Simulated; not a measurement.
# Mg_Al-H (0) in a 96-atom cell of AlN (P6_3mc), part 2 of 2

How does the lattice of AlN (P6_3mc) respond to Mg_Al-H at charge 0, and which states lie at the filling edge? The model is a cell of 96 host atoms with 1 Mg put on a site of the host and 1 H added.

Plane-wave PAW DFT, LDA; relaxation and single points of a defect supercell.

So far. Step 2 (Geometry, LDA): Neighbours of the added atoms: H97: N82 1.05, Al30 1.99, Al76 1.99 Å.

### Step 3. Single point on the relaxed structure

Level of this step: plane-wave PAW DFT, LDA; single point of a neutral defect supercell on the structure relaxed with LDA.

This run also reports how far each state near the gap is spread.

q0.point/input.yaml

```yaml
crystal:
  checkpoint: "../q0.relax_smeared.run"
  host: checkpoint
basis:
  ecutwfc: 420
  xc_grid: 2
hamiltonian:
  xc: lda
kpoints:
  mp_grid: { grid: [1, 1, 1] }
scf:
  occupations: { method: fermi_dirac, width: 0.01 }
  max_iter: 100
output:
  forces: true
  eigenvalues: true
  charged_corrections:
    epsilon: [4.5, 4.5, 4.73]
    static_epsilon: [8.21, 8.21, 9.77]
    defect_position: [0.5, 0.666667, 0.4395]
  eigenstates: { localisation: true }
  populations: true
  band_densities: [{ bands: [v1, v1] }, { bands: [c1, c1] }]
  write_density: true
  write_potential: true
  volumetric_format: npy
  elf: true
checkpoint:
  write: "../q0.point.run"
  compress: false
  write_wavefunctions: false
  write_every: 100000
```

Launch:

```console
> dft run input.yaml --threads 4 --pin off --max-ram 7536MiB --backend cpu --events-out ev --progress --plain --runs-dir out
```

Numbers of over 12 decimals in the logs are rounded to 6 here.

Log:

```text
[...]
crystal.checkpoint: the structure is that of <dir>, a `relax` run, at its step 7: its result, under lda at a charge of 0 e; 97 atoms read, 0 with a starting moment; no density is read with it (checkpoint.read); crystal.structure_sha256 for this input is
[...]
Crystal: 97 atoms, lattice volume = 980.230 Å³
Basis set: ecut = 420 eV, 19239 PW (Γ), exchange–correlation on 144×144×144 points (8 copies of the dense FFT grid, shifted against one another)
Bands: 293, of which v1, the nominal top of the filled ones, is band 196 counted from 1 (195 counted from 0)
Symmetry: 1 space group operations
[...]
k-points: 1
[...]
SCF iter   1: F=—  HF=-44115.109836 eV  |F-HF|=—  |Δ(HF+E_count)|=         —  Δρ=9.17e-3  dr2=9.16e-1  ethr=1.77e-3  ⟨swp⟩=6.0  Hψ=1335  notcnv=0  defer=42
[...]
SCF iter   8: F=-44114.802899 eV  HF=-44114.802899 eV  |F-HF|=6.80e-9  |Δ(HF+E_count)|=   9.72e-8  Δρ=1.05e-6  dr2=1.18e-8  ethr=2.55e-11  ⟨swp⟩=26.0  Hψ=2547  notcnv=0
SCF 1 converged in 8 iterations: F = -44114.802899 eV  dr2 = 1.18e-8
[...]
SCF converged after 8 iterations
Free energy (F): -44114.802899 eV
[...]
Internal energy: -44114.802899 eV  (E = F + TS)
E sigma→0 (E₀):  -44114.802899 eV
Fermi energy:    9.365589 eV
[...]
--- Forces (eV/Å), atoms counted from 1 ---
  atom   1  Al    -0.00008841     0.00075987    -0.00053967
  atom   2  Al     0.00052975     0.00065054    -0.00043732
  [... 27 atoms left out ...]
  atom  30  Al     0.00005480    -0.00115060     0.00252105
  [... 2 atoms left out ...]
  atom  33  N      0.00079392     0.00044035    -0.00088589
  [... 39 atoms left out ...]
  atom  73  Al     0.00091120     0.00083557    -0.00119990
  [... 2 atoms left out ...]
  atom  76  Al    -0.00129019     0.00096022     0.00305988
  atom  77  Mg    -0.00633908    -0.00316665    -0.00333667
  [... 1 atom left out ...]
  atom  79  N      0.00075376     0.00019981    -0.00109013
  atom  80  N      0.00060733     0.00024375     0.00197885
  [... 1 atom left out ...]
  atom  82  N      0.00509504     0.00172537     0.00093246
  [... 8 atoms left out ...]
  atom  91  N      0.00054294     0.00056510    -0.00027664
  [... 5 atoms left out ...]
  atom  97  H      0.00156282     0.00227608    -0.00014303
  max |Σ_I F_I| component: 1.51e-5 eV/Å
--- Band table (eV) ---
[...]
--- Löwdin populations: 97 sites ---
  site symbol       q [e]
     0     Al      1.9183
     1     Al      1.9185
  [... 27 atoms left out ...]
    29     Al      1.9298
  [... 2 atoms left out ...]
    32      N      6.0203
  [... 39 atoms left out ...]
    72     Al      1.9404
  [... 2 atoms left out ...]
    75     Al      1.9298
    76     Mg      8.3765
  [... 1 atom left out ...]
    78      N      6.0203
    79      N      6.0218
  [... 1 atom left out ...]
    81      N      5.9971
  [... 8 atoms left out ...]
    90      N      6.0167
  [... 5 atoms left out ...]
    96      H      0.6984
  spilling = 0.008074 (of n_electrons = 392.000000)
--- Band densities, each state counted as filled ---
  window                                       electrons  max residual (eV)  cut levels
  bands: [v1, v1]                               2.000000             1.5e-9           0
  bands: [c1, c1]                               2.000000             8.3e-5           0
```

It took 12 s on 4 threads of Arm Neoverse V2, shared host; peak memory 1.1 GiB.

From eigenstates.tsv, first k-point; energies on the run's zero. The participation number counts the atoms that a state is spread over, of 97; bands count from 0.

```csv
spin,band,energy (eV),occupation,participation,largest share on,share
both,190,6.613,2.00,39.3,N84,0.06
both,191,6.810,2.00,38.7,N83,0.07
both,192,6.854,2.00,20.5,N92,0.18
both,193,6.913,2.00,49.5,N92,0.06
both,194,7.039,2.00,13.2,N83,0.18
both,195,7.208,2.00,30.9,N92,0.12
both,196,11.523,0.00,93.7,H97,0.02
both,197,11.983,0.00,72.4,H97,0.06
both,198,12.064,0.00,88.7,Al30,0.02
both,199,12.304,0.00,78.0,H97,0.04
both,200,12.379,0.00,87.9,Al30,0.02
```

Under LDA at the zone centre alone, the highest filled state is spread over 31 of 97 atoms, and the lowest empty one, 4.31 eV above it, is spread over 94 of 97 atoms.

Valence electrons by atom (Löwdin), nearest atoms first, with the excess over far atoms of the same element, which can also hold differences between inequivalent host sites (the log counts sites from 0):

```csv
atom,distance from the centre (Å),electrons,excess
N82,0.26,5.997,-0.020
H97,1.31,0.698,-
Mg77,1.85,8.377,-
Al76,1.99,1.930,0.010
Al30,2.00,1.930,0.010
Al73,2.03,1.940,0.020
N79,3.06,6.020,0.004
N33,3.06,6.020,0.004
```

Smooth density of the highest filled band in the ac plane at fractional y = 0.667, through the centre, with atoms of Al and N and Mg and H within 0.45 Å of it.

Values in Å⁻³, 13 rows by 16 columns, each cell a mean:
```
0.03 0.00 0.00 0.00 0.00 0.00 0.00 0.03 0.04 0.00 0.00 0.00 0.00 0.00 0.00 0.02
0.03 0.00 0.00 0.00 0.00 0.00 0.00 0.01 0.03 0.00 0.00 0.00 0.00 0.00 0.00 0.01
0.00 0.00 0.00 0.00 0.00 0.00 0.00 0.00 0.00 0.01 0.05 0.03 0.00 0.00 0.00 0.00
0.00 0.00 0.02 0.01 0.00 0.00 0.00 0.00 0.00 0.01 0.17 0.06 0.00 0.00 0.00 0.00
0.00 0.00 0.02 0.01 0.00 0.00 0.00 0.00 0.00 0.02 0.16 0.08 0.00 0.00 0.00 0.00
0.00 0.00 0.00 0.00 0.00 0.00 0.00 0.00 0.00 0.01 0.02 0.01 0.00 0.00 0.00 0.00
0.02 0.00 0.00 0.00 0.00 0.00 0.00 0.01 0.00 0.00 0.00 0.00 0.00 0.00 0.00 0.01
0.03 0.00 0.00 0.00 0.00 0.00 0.00 0.01 0.01 0.00 0.00 0.00 0.00 0.00 0.00 0.01
0.01 0.00 0.00 0.00 0.00 0.00 0.00 0.00 0.00 0.00 0.00 0.00 0.00 0.00 0.00 0.01
0.00 0.00 0.01 0.00 0.00 0.00 0.00 0.00 0.00 0.00 0.01 0.00 0.00 0.00 0.00 0.00
0.00 0.00 0.01 0.00 0.00 0.00 0.00 0.00 0.00 0.00 0.01 0.01 0.00 0.00 0.00 0.00
0.00 0.00 0.00 0.00 0.00 0.00 0.00 0.00 0.00 0.00 0.01 0.01 0.00 0.00 0.00 0.00
0.01 0.00 0.00 0.00 0.00 0.00 0.00 0.01 0.01 0.00 0.00 0.00 0.00 0.00 0.00 0.01
```
Columns run along a (10.7 Å), rows up along c (9.9 Å). Atoms in or near the plane, at fractional coordinates: Al at (0.00, 0.25), Al at (0.17, 0.50), N at (0.17, 0.19), N at (0.00, 0.44), Al at (0.00, 0.75), Al at (0.17, 0.00), N at (0.17, 0.69), N at (0.00, 0.94), Al at (0.50, 0.23), Mg at (0.66, 0.50), N at (0.67, 0.19), N at (0.48, 0.43), Al at (0.50, 0.75), Al at (0.67, 0.00) and more.

Smooth density of the lowest empty band in the ac plane at fractional y = 0.667, through the centre, with atoms of Al and N and Mg and H within 0.45 Å of it.

Ten steps, logarithmic in the rise over the least value, from '_' (0.02 × 1e-2 Å⁻³) to '@' (4.18 × 1e-2 Å⁻³), each cell a mean:
```
%%##--__..::::::------::__++##%%**::__....::::------::__==##
%%##--__::------------::__++%%%%##--__::--------------__==##
++==....--------========::..++**==__..--==============::..==
______..::----==++++++++==--..______..::----==++++++++==--__
........____::==++++****++++--....________::==++++++++++==::
....__..====::::==++++++++==::....__::====..::==++++++++==::
....__==##%%**::::==========::::....++####++..--========--..
--::__==##%%##--..--------======--..++%%%%**::..--------::--
----....++**==....::------====++==::::++**==__..------::----
------::__..____::----------==++++==--__..____::--------::--
__..----::__..::------::::..::==++++==::____::--------::..__
==::__........::------..__::--..--====----..::--------..__--
%%**--__..::::----====::==##%%++..::------....::----::__==##
%%##--__----====++++**++++@@@@##==..----::::::::----::__==##
**==....--====++**##%%##==##%%##--..--====------====--....++
____..::----==++**##%%##++::--::__::----------==========::__
........__..--++**######**==..__::::::......--==++++++====::
....__..==++----++**##****==::........====::..--==++====--::
::::__==##@@##----++++++==--::..____++##%%**::..--====----::
==--..--##@@%%==..--====--------::__++%%%%**--__::----::----
====--..==**++....------------==--..::++**==....::----::--==
--====--....__..::--------::--------::....__..::--------::--
..::--==--....----------::..____::----::..::----------::..__
==::..::::..::--------::__..====::..::::..::----------....==
```
Columns run along a (10.7 Å), rows up along c (9.9 Å). Atoms in or near the plane, at fractional coordinates: Al at (0.00, 0.25), Al at (0.17, 0.50), N at (0.17, 0.19), N at (0.00, 0.44), Al at (0.00, 0.75), Al at (0.17, 0.00), N at (0.17, 0.69), N at (0.00, 0.94), Al at (0.50, 0.23), Mg at (0.66, 0.50), N at (0.67, 0.19), N at (0.48, 0.43), Al at (0.50, 0.75), Al at (0.67, 0.00) and more.

ELF in the ac plane at fractional y = 0.667, through the centre, with atoms of Al and N and Mg and H within 0.45 Å of it. It is the smooth field of the valence electrons, not physical close to the nuclei.

Ten even steps from '0' (0.02) to '9' (0.93), each cell a mean:
```
489600011002685389600001002686
178710011002684278610011002684
887410000001588887310000001588
874100000000268863111100000268
222344421000111112455531000112
005887863000100006887874100100
028964785100100028952785101100
038852674000110048853774000110
026888873000000036888863000010
012689851000000012444331000000
432122210000123310023100000134
887200001001478851232300001578
489500011014776782233300002686
178710011049950585022000002684
887410000059976885100000001588
874100000025678973111000000368
222344421001134422344421000112
005887863100100005887863000100
018964785101100017964785101100
038852674000110028851685000110
025888873000010026888873000010
012589851000001112589851000000
432122210000234543222210000134
887200001002578887300001001578
```
Columns run along a (10.7 Å), rows up along c (9.9 Å). Atoms in or near the plane, at fractional coordinates: Al at (0.00, 0.25), Al at (0.17, 0.50), N at (0.17, 0.19), N at (0.00, 0.44), Al at (0.00, 0.75), Al at (0.17, 0.00), N at (0.17, 0.69), N at (0.00, 0.94), Al at (0.50, 0.23), Mg at (0.66, 0.50), N at (0.67, 0.19), N at (0.48, 0.43), Al at (0.50, 0.75), Al at (0.67, 0.00) and more.

From the caveats of place-levels on the LDA run of this state at the zone centre alone, each cut to its opening words:

- charge 0: its only k-point is the zone centre, where a defect's energies can be off by tenths of an eV or more
- charge 0: its displacements don't fall off away from the defect: farther atoms stand 0.012 Å off the host's places

### Step 4. What came out

| Item | Value |
| --- | --- |
| charge | 0 |
| total moment | none, the run has no spin polarisation |
| energy gained in the first finished relaxation of this state as set up | 4.23 eV, from the start as set up |
| largest displacement from the places given at the start | 0.29 Å |
| atoms nearest to the centre | N 0.26, H 1.31, Mg 1.85, Al 1.99, Al 2.00, Al 2.03 Å |
| highest filled state at the first k-point | spread over 31 of 97 atoms |
| lowest empty state at the first k-point | 4.31 eV above it, spread over 94 of 97 atoms |

In words: At charge 0 the cell relaxes by 4.23 eV from its start (a figure that depends in part on that start) in its first finished relaxation; after the last one (LDA) atoms stand up to 0.29 Å from the places given at the start; at the first k-point the highest filled state is spread over 31 of 97 atoms and the lowest empty one lies 4.31 eV above it. place-levels (LDA) holds charge 0 at 0 μB. The energy fell by 4.232 eV from the randomly displaced start; against the sites as typed, H97 ends farthest off, by 0.29 Å, once the mean shift is taken out. What this leaves open: sampling at the zone centre alone can move energies of charged and open-shell states by tenths of an eV or more in cells of this size; LDA makes the gap too small and tends to spread out bound carriers.

[Logs are printed without paths, hosts, clocks, repeated set-up lines and the standing remarks that a program may print on its own settings, such as how far it seeks lower states.]

[Hosts, paths, dates, database ids (printed as entryN), source tags and the programs' standing remarks are cut or masked in the printed files.]

[A defect's name tells the site on which it was built; relaxed atoms can leave that site.]

[For some hosts the program warned that the k-mesh of the response run may be too coarse for force constants and the static dielectric constant; such warnings are not shown here.]
